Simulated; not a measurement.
# Where S_F puts its levels in the gap of LiF (Fm-3m)

Wanted: the transition levels of a substitutional impurity in LiF (Fm-3m), from a cell of 54 host atoms with 1 F taken out and 1 S put in.

Program: an electronic-structure code. Level of theory: place-levels on PBEsol runs: charge-transition levels and formation energies with image-charge correction and potential alignment at the atomic sites; PAW set soft_1. Results are calculated unless marked as measured.

### 1. The starting structure

The cell holds 54 atoms: 27 Li, 26 F and 1 S. Its edges and angles: a = 8.499 Å, b = 8.499 Å, c = 8.499 Å, α = 60.0°, β = 60.0°, γ = 60.0°. It derives from LiF (space group Fm-3m). Nearest the centre at fractional (0.500, 0.500, 0.500): S28 at 0.00 Å, Li29 at 2.00 Å, Li35 at 2.00 Å, Li51 at 2.00 Å, Li47 at 2.00 Å, Li45 at 2.00 Å, Li33 at 2.00 Å, F12 at 2.83 Å.

The host's dielectric constants go in as inputs: 2.09 for the electrons alone, 9.46 with the ions, from a response run on this crystal (DFPT, PBEsol) at that run's own cell.

The cell's shortest repeat is 8.5 Å.

### 2. Charge states

A transition level is the Fermi level at which two charge states cost the same, so each charge needs its own total energy, at its own relaxed structure.

Each atom starts 0.05 Å or so off its site in a random direction: a symmetric start keeps its symmetry, and would miss off-centre moves and Jahn–Teller distortions. Forces are taken at one point at (¼, ¼, ¼). The cell holds 1 electron more than the neutral one, with a uniform background that keeps it neutral on the whole.

The sampling was tested on the host first: at the k-points planned (1x1x1 shifted 0.25 0.25 0.25) its energy lies 0.006 eV an atom from the dense-mesh value, under the bound of 0.02 eV set for this test; that bounds the host's error, not the defect's.

One of the inputs; charge, spin and start change from state to state.

The input, qm1.relax/input.yaml:

```yaml
crystal:
  lattice:
    - [0.0, 6.00988155, 6.00988155]
    - [6.00988155, 0.0, 6.00988155]
    - [6.00988155, 6.00988155, 0.0]
  atoms:
    - { symbol: Li, position: [0.0, 0.0, 0.0] }
    - { symbol: F, position: [0.16666667, 0.16666667, 0.16666667] }
[... 7 atom lines left out ...]
    - { symbol: F, position: [0.16666667, 0.5, 0.5] }
[... 1 atom line left out ...]
    - { symbol: F, position: [0.16666667, 0.5, 0.83333333] }
[... 3 atom lines left out ...]
    - { symbol: F, position: [0.16666667, 0.83333333, 0.5] }
    - { symbol: Li, position: [0.0, 0.66666667, 0.66666667] }
[... 4 atom lines left out ...]
    - { symbol: F, position: [0.5, 0.16666667, 0.5] }
[... 1 atom line left out ...]
    - { symbol: F, position: [0.5, 0.16666667, 0.83333333] }
[... 1 atom line left out ...]
    - { symbol: F, position: [0.5, 0.5, 0.16666667] }
[... 1 atom line left out ...]
    - { symbol: S, position: [0.5, 0.5, 0.5] }
    - { symbol: Li, position: [0.33333333, 0.33333333, 0.66666667] }
    - { symbol: F, position: [0.5, 0.5, 0.83333333] }
[... 1 atom line left out ...]
    - { symbol: F, position: [0.5, 0.83333333, 0.16666667] }
    - { symbol: Li, position: [0.33333333, 0.66666667, 0.33333333] }
    - { symbol: F, position: [0.5, 0.83333333, 0.5] }
    - { symbol: Li, position: [0.33333333, 0.66666667, 0.66666667] }
[... 4 atom lines left out ...]
    - { symbol: F, position: [0.83333333, 0.16666667, 0.5] }
[... 3 atom lines left out ...]
    - { symbol: F, position: [0.83333333, 0.5, 0.16666667] }
    - { symbol: Li, position: [0.66666667, 0.33333333, 0.33333333] }
    - { symbol: F, position: [0.83333333, 0.5, 0.5] }
    - { symbol: Li, position: [0.66666667, 0.33333333, 0.66666667] }
[... 3 atom lines left out ...]
    - { symbol: Li, position: [0.66666667, 0.66666667, 0.33333333] }
[... 2 atom lines left out ...]
    - { symbol: F, position: [0.83333333, 0.83333333, 0.83333333] }
  host:
    repeats: [3, 3, 3]
    atoms:
      - { symbol: Li, position: [0.0, 0.0, 0.0] }
      - { symbol: F, position: [0.5, 0.5, 0.5] }
total_charge: -1
basis:
  ecutwfc: 420
  xc_grid: 2
hamiltonian:
  xc: pbesol
  pseudopotentials: { kind: paw, paw: { folder: soft_1 }, xc_functional: pbe }
kpoints:
  mp_grid: { grid: [1, 1, 1], shift: [0.25, 0.25, 0.25] }
scf:
  occupations: { method: fixed }
  max_iter: 80
output:
  forces: true
  charged_corrections:
    epsilon: 2.09
    static_epsilon: 9.46
    defect_position: [0.5, 0.5, 0.5]
relax:
  f_tol: 0.02
  max_steps: 80
  random_displacement: { amplitude: 0.05, seed: 8871 }
checkpoint:
  write: "../qm1.relax.run"
  compress: false
  write_wavefunctions: true
  write_every: 100000
```

Launch:

```console
$ dft run input.yaml --threads 4 --pin off --max-ram 7536MiB --backend cpu --events-out ev --progress --plain --runs-dir out
```

The relaxed structure is kept and the sampling changed to a 2×2×2 shifted mesh.

The run of this state that the levels use, under PBEsol:

The input, qm1.point/input.yaml:

```yaml
crystal:
  checkpoint: "../qm1.relax.run"
  host: checkpoint
total_charge: -1
basis:
  ecutwfc: 420
  xc_grid: 2
hamiltonian:
  xc: pbesol
  pseudopotentials: { kind: paw, paw: { folder: soft_1 }, xc_functional: pbe }
kpoints:
  mp_grid: { grid: [2, 2, 2], shift: [0.5, 0.5, 0.5] }
scf:
  occupations: { method: fermi_dirac, width: 0.01 }
  max_iter: 80
output:
  forces: true
  eigenvalues: true
  charged_corrections:
    epsilon: 2.09
    static_epsilon: 9.46
    defect_position: [0.5, 0.5, 0.5]
  eigenstates: { localisation: true }
  populations: true
  band_densities: [{ bands: [v1, v1] }, { bands: [c1, c1] }]
  write_density: true
  write_potential: true
  volumetric_format: npy
checkpoint:
  read: "../qm1.relax.run"
  write: "../qm1.point.run"
  compress: false
  write_wavefunctions: false
  write_every: 100000
```

Relaxations under PBEsol at one point at (¼, ¼, ¼); times on 4 threads of Arm Neoverse V1, shared host:

| charge | moment (μB) | occupations | outcome | steps | largest displacement against the far atoms (Å) | time |
| --- | --- | --- | --- | --- | --- | --- |
| −1 | 0 | fixed | converged | 4 | 0.14 | 17 s |
| 0 | 1 | fixed | converged | 12 | 0.25 | 97 s |
| +1 | 0 | fixed | not converged | - | - | 17 s |
| +1 | 0 | fermi-dirac | converged | 10 | 0.29 | 73 s |
| +1 | 2 | fixed | converged | 7 | 0.30 | 56 s |

Single points under PBEsol at a 2×2×2 shifted mesh; times on 4 threads of Arm Neoverse V1, shared host:

| charge | moment (μB) | occupations | outcome | time |
| --- | --- | --- | --- | --- |
| −1 | 0 | fermi-dirac | converged | 28 s |
| 0 | 1 | fermi-dirac | converged | 66 s |
| +1 | 0 | fermi-dirac | converged | 31 s |
| +1 | 2 | fermi-dirac | converged | 58 s |

Distances (Å) from S28 to the nearest atoms after relaxation with PBEsol:

| charge | moment (μB) | 1. | 2. | 3. | 4. | 5. | 6. |
| --- | --- | --- | --- | --- | --- | --- | --- |
| −1 | 0 | Li 2.15 | Li 2.15 | Li 2.15 | Li 2.15 | Li 2.15 | Li 2.15 |
| 0 | 1 | Li 2.21 | Li 2.21 | Li 2.22 | Li 2.22 | Li 2.23 | Li 2.23 |
| +1 | 0 | Li 2.28 | Li 2.28 | Li 2.28 | Li 2.28 | Li 2.28 | Li 2.28 |
| +1 | 2 | Li 2.28 | Li 2.28 | Li 2.29 | Li 2.29 | Li 2.29 | Li 2.29 |

### 3. place-levels, PBEsol

A charged cell interacts with its images and the background, and its potential has another zero than the host's. place-levels removes the first by a point-charge model, screened by the static dielectric constant since the ions have relaxed around the charge, and the second by comparing potentials at atoms far from the defect.

The host is a run of the defect-free crystal in the same cutoffs, grids and k-points, so that basis and sampling errors cancel in part in the differences. The host is run in a cell of 2 atoms on a matching mesh. Its band edges are searched through the zone by a band path, so the gap is smaller than, or equal to, that on the mesh. Chemical potentials are energies per atom of F (F2 molecule) and S (S12 rings, Pnnm, not the stable S8 form), run with the same functional and cutoff.

The input, levels.point.yaml:

```yaml
host:
  run: host.point.run
states: [qm1.point.run, q0_M1.point.run, qp1.point.run, qp1_M2.point.run]
geometry_from:
  qm1.point.run: qm1.relax.run
  q0_M1.point.run: q0_M1.relax.run
  qp1.point.run: qp1.relax_smeared.run
  qp1_M2.point.run: qp1_M2.relax.run
chemical_potentials:
  F:
    energy: -797.650638
    dataset: "<sha256 of the dataset>"
  S:
    energy: -884.879195
    dataset: "<sha256 of the dataset>"
epsilon: 2.09
static_epsilon: 9.46
vertical:
  - { from: qm1.point.run, to: qm1.point_neutral.run }
  - { from: qp1.point.run, to: qp1.point_neutral.run }
  - { from: qp1_M2.point.run, to: qp1_M2.point_neutral.run }
```

Launch:

```console
$ dft place-levels levels.point.yaml -- --threads 4 --pin off --max-ram 7536MiB
```

Numbers of over 12 decimals in the logs are rounded to 6 here.

Log:

```text
[... repeated set-up lines and file paths are left out, and long positions are rounded to six places ...]
(+1/0) 2.176 eV above the valence edge, 6.881 eV under the conduction edge
(0/-1) 3.743 eV above the valence edge, 5.314 eV under the conduction edge
formation energy of charge +1: +5.544 eV with the Fermi level at the valence edge
formation energy of charge 0: +7.720 eV with the Fermi level at the valence edge
formation energy of charge -1: +11.464 eV with the Fermi level at the valence edge
vertical -1 to 0: no energy, since no alignment is typed
  the change from vertical[0].from (qm1.point.run) to vertical[0].to (qm1.point_neutral.run): by its potential at epsilon 2.09 it stands at 0.499 0.501 0.500, with an rms radius of about 1.5 Å (0.9 0.9 0.9 Å across the planes of the cell's vectors); [...]
vertical +1 to 0: no energy, since no alignment is typed
  the change from vertical[1].from (qp1.point.run) to vertical[1].to (qp1.point_neutral.run): by its potential at epsilon 2.09 it stands at 0.500 0.500 0.500, with an rms radius of about 2.0 Å (1.2 1.2 1.1 Å across the planes of the cell's vectors); [...]
vertical +1 to 0: no energy, since no alignment is typed
  the change from vertical[2].from (qp1_M2.point.run) to vertical[2].to (qp1_M2.point_neutral.run): by its potential at epsilon 2.09 it stands at 0.499 0.500 0.500, with an rms radius of about 1.8 Å (1.0 1.0 1.0 Å across the planes of the cell's vectors); [...]
  edges by pbesol, gap 9.057 eV; the host is sampled to repeats of 17.00 Å
  the defect's cells are sampled to repeats of 17.00 Å, like sampling
  charge +1: -27259.8350 eV with its correction of +0.590 eV, at epsilon 9.46, aligned at sites: +0.2999 eV, mean over 21 atomic sites at or beyond 4.25 Å from the defect at [0.5000, 0.5000, 0.5000], with +0.000000 for the charge's moments and without [...]
  charge 0: +0.000 eV for its dipole among its images, +0.000 omitted
  charge -1: -27251.9222 eV with its correction of +0.034 eV, at epsilon 9.46, aligned at sites: +0.2559 eV, mean over 21 atomic sites at or beyond 4.25 Å from the defect at [0.5000, 0.5000, 0.5000], with +0.000000 for the charge's moments and without [...]
  charge +1: states[2] (qp1.point.run) stands 0.550 eV higher, with a moment of 0.00 μB against 2.00
  states[2] (qp1.point.run): levels filled in part (TS 0.015 eV): its energy is of no whole electron's
  of states[3] (qp1_M2.point.run): its alignment with the host at atomic sites is doubtful: the cell is too small to show whether the defect's potential has decayed: take a larger one
  of states[1] (q0_M1.point.run): its alignment with the host at atomic sites is doubtful: the cell is too small to show whether the defect's potential has decayed: take a larger one
  of states[0] (qm1.point.run): its alignment with the host at atomic sites is doubtful: the cell is too small to show whether the defect's potential has decayed: take a larger one
  of states[2] (qp1.point.run): its alignment with the host at atomic sites is doubtful: the cell is too small to show whether the defect's potential has decayed: take a larger one
  vertical[0].to (qm1.point_neutral.run): levels filled in part (TS 0.009 eV): its energy is of no whole electron's
  vertical[1].from (qp1.point.run): levels filled in part (TS 0.015 eV): its energy is of no whole electron's
  vertical[1].to (qp1.point_neutral.run): levels filled in part (TS 0.005 eV): its energy is of no whole electron's
  vertical[2].to (qp1_M2.point_neutral.run): levels filled in part (TS 0.005 eV): its energy is of no whole electron's
  of vertical[2].to (qp1_M2.point_neutral.run): it set out from the moments of a save, which an earlier run chose (saved_moments_taken)
```

Run time: 0.42 s. Hardware: 4 threads of Arm Neoverse V1, shared host.

Levels between the charges placed, in eV above the valence top:

|  | gap (eV) | (+1/0) | (0/−1) |
| --- | --- | --- | --- |
| PBEsol | 9.06 | 2.18 | 3.74 |

Corrections by state:

| charge | moment (μB) | image terms and alignment (eV) | band filling (eV) | ε used | over the lowest of its charge, as the program ranks them, band filling apart (eV) |
| --- | --- | --- | --- | --- | --- |
| +1 | 2.0 | 0.590 | - | 9.46 | 0.000 |
| 0 | 1.0 | 0.000 | - | - | 0.000 |
| −1 | 0.0 | 0.034 | - | 9.46 | 0.000 |
| +1 | 0.0 | 0.581 | - | 9.46 | 0.550 |

The charged structures listed were also run neutral, and place-levels reads from each pair, by the potential or the spins, how wide the charge is by which they differ; that can be the carrier of either run.

| charge | rms radius (Å) | spread where it is widest against the cell (Å) | wide from (Å) | reading |
| --- | --- | --- | --- | --- |
| +1 | 1.8 | 1.03 | 1.20 | narrow |
| −1 | 1.5 | 0.90 | 1.20 | narrow |

The neutral runs of these pairs need not share the spin of the lowest neutral state, and very wide values only mean spread over the cell.

From the program's caveats on the states, each cut to its opening words:

- charge +1 (2 μB), 0 (1 μB), −1, +1: its alignment with the host at atomic sites is doubtful: the cell is too small to show whether the defect's potential has decayed: take a larger one

The host's formation energy from the elements is -2.957 eV per atom; it sets how far the chemical potentials can move.

Limit set by the element alone; other compounds of these elements are not counted. Chemical potentials from the elements' reference states: F 0.00 eV, Li -5.91 eV, S 0.00 eV. Formation energies (F-rich), with the Fermi level at the valence top and at the conduction bottom (gap 9.06 eV):

| charge | at valence top (eV) | at conduction bottom (eV) | correction included (eV) |
| --- | --- | --- | --- |
| +1 | 5.54 | 14.60 | 0.59 |
| 0 | 7.72 | 7.72 | 0.00 |
| −1 | 11.46 | 2.41 | 0.03 |

Fermi level (eV), lowest formation energy (eV) and a bar from the least value:
```
     0.00       5.54 ##################
     0.82       6.37 ######################
     1.65       7.19 ###########################
     2.47       7.72 ##############################
     3.29       7.72 ##############################
     4.11       7.35 ############################
     4.94       6.52 #######################
     5.77       5.70 ###################
     6.59       4.87 ##############
     7.41       4.05 #########
     8.23       3.23 #####
     9.06       2.41
```

Limit set by the element alone; other compounds of these elements are not counted. Chemical potentials from the elements' reference states: Li 0.00 eV, F -5.91 eV, S 0.00 eV. Formation energy by charge state (Li-rich; gap 9.06 eV):

| charge | at valence top (eV) | at conduction bottom (eV) | correction included (eV) |
| --- | --- | --- | --- |
| +1 | -0.37 | 8.69 | 0.59 |
| 0 | 1.81 | 1.81 | 0.00 |
| −1 | 5.55 | -3.51 | 0.03 |

Fermi level (eV), lowest formation energy (eV) and a bar from the least value:
```
     0.00      -0.37 ##################
     0.82       0.45 ######################
     1.65       1.28 ###########################
     2.47       1.81 ##############################
     3.29       1.81 ##############################
     4.11       1.44 ############################
     4.94       0.61 #######################
     5.77      -0.22 ###################
     6.59      -1.04 ##############
     7.41      -1.86 #########
     8.23      -2.68 #####
     9.06      -3.51
```

### 4. What came out

```
gap of the host                                                          : 9.06 eV (PBEsol)
level (plus 1/0)                                                         : 2.18 eV above the valence top
level (0/minus 1)                                                        : 3.74 eV above the valence top
lowest of the charges placed, just above the valence top (0.02 eV)       : +1
lowest of the charges placed, just below the conduction bottom (0.02 eV) : −1
lowest formation energy at mid-gap of the charges run, F-rich            : 6.94 eV
lowest formation energy at mid-gap of the charges run, Li-rich           : 1.02 eV
```

Of the charges placed (−1, 0 and +1), the lowest changes at 2.18 eV (+1/0) and 3.74 eV (0/−1) above the valence top, in a gap of 9.06 eV. Charges above +1 and below −1 were not placed, so these runs say nothing of levels that involve them. States placed: +1 at 2 μB and 0 μB; 0 at 1 μB; −1 at 0 μB. Other spin states or structures, where not listed, weren't placed. S is taken at its element; compounds, which aren't counted here, bound the chemical potentials and would shift these formation energies. The program doubts the alignment of potentials for at least one state, a sign that the cell is small. What this leaves open: the images are only 8.5 Å apart; PBEsol makes the gap too small and tends to spread out bound carriers; where a gas molecule sets a chemical potential or the host's formation energy, its binding is uncorrected.

[Logs are printed without paths, hosts, clocks, repeated set-up lines and the standing remarks that a program may print on its own settings, such as how far it seeks lower states.]

[Hosts, paths, dates, database ids (printed as entryN), source tags and the programs' standing remarks are cut or masked in the printed files.]

[Where a table of states has a column of steps, it counts the stored structures, which are thinned; the runs took as many ionic steps or more.]

[A defect's name tells the site on which it was built; relaxed atoms can leave that site.]

[For some hosts the program warned that the k-mesh of the response run may be too coarse for force constants and the static dielectric constant; such warnings are not shown here.]
